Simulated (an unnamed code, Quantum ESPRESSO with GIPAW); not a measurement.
# Two fields, one site: δ_iso and P_Q of 43Ca in CaF2

The line of one Ca site of CaF2 (atom 1; CaF7; site symmetry m) is simulated from calculated parameters (GIPAW shift with PBEsol, against aqueous Ca2+; field gradient by the unnamed code). Under fast MAS the central transition of 43Ca (spin 7/2, |γ|/2π = 2.8689 MHz/T) has its centre of gravity at -25.80 ppm at 9.4 T and at -7.54 ppm at 16.4 T. The cell is the Pmc2_1 form of a database entry, atoms relaxed, static and at 0 K.

**Task.** Recover the isotropic shift and the quadrupolar product P_Q. What does that say of C_Q?

1. The centre of gravity is δ_cg = δ_iso − (3/40) F (P_Q/ν0)² × 10⁶, with F = [I(I+1) − 3/4]/[I²(2I−1)²] = 0.03401: a straight line in 1/ν0².

2. ν0 = 26.97 and 47.05 MHz, so 1/ν0² = 1.3750e-03 and 4.5173e-04 MHz⁻².

3. The slope is (-25.80 + 7.54) / (1.3750e-03 − 4.5173e-04) = -1.9777e+04 ppm MHz², and the intercept δ_iso = -7.54 − slope × 4.5173e-04 = 1.4 ppm.

4. P_Q = √(−slope / [(3/40) F × 10⁶]) = 2.78 MHz.

5. P_Q = |C_Q|√(1 + η²/3), so |C_Q| lies between 2.41 (η = 1) and 2.78 MHz (η = 0); the shape of the line settles η. The calculation has |C_Q| = 2.58 MHz, η_Q = 0.70 and δ_iso = 1.4 ppm. Reading the 9.4 T position as the shift would be off by -27.2 ppm.

Wall times in the study that this comes from, which may hold more runs than are used here (PBEsol, CaF2, 6 atoms, k-mesh 5×4×3), on shared hosts:

| program | run | cutoff | hardware | wall time |
| --- | --- | --- | --- | --- |
| unnamed code | SCF and fields at the nuclei | 420 eV | 4 threads of Intel Xeon Platinum 8375C at 2.90GHz (Ice Lake) | 0.9 s |

Each time is that of one step. Some steps read the files of earlier runs, which need not all be listed here.

[Hosts, paths, dates, database ids (printed as entryN), source tags and the programs' standing remarks are cut or masked in the printed files.]

[This study's Quantum ESPRESSO runs used a patched development version (8.0dev).]
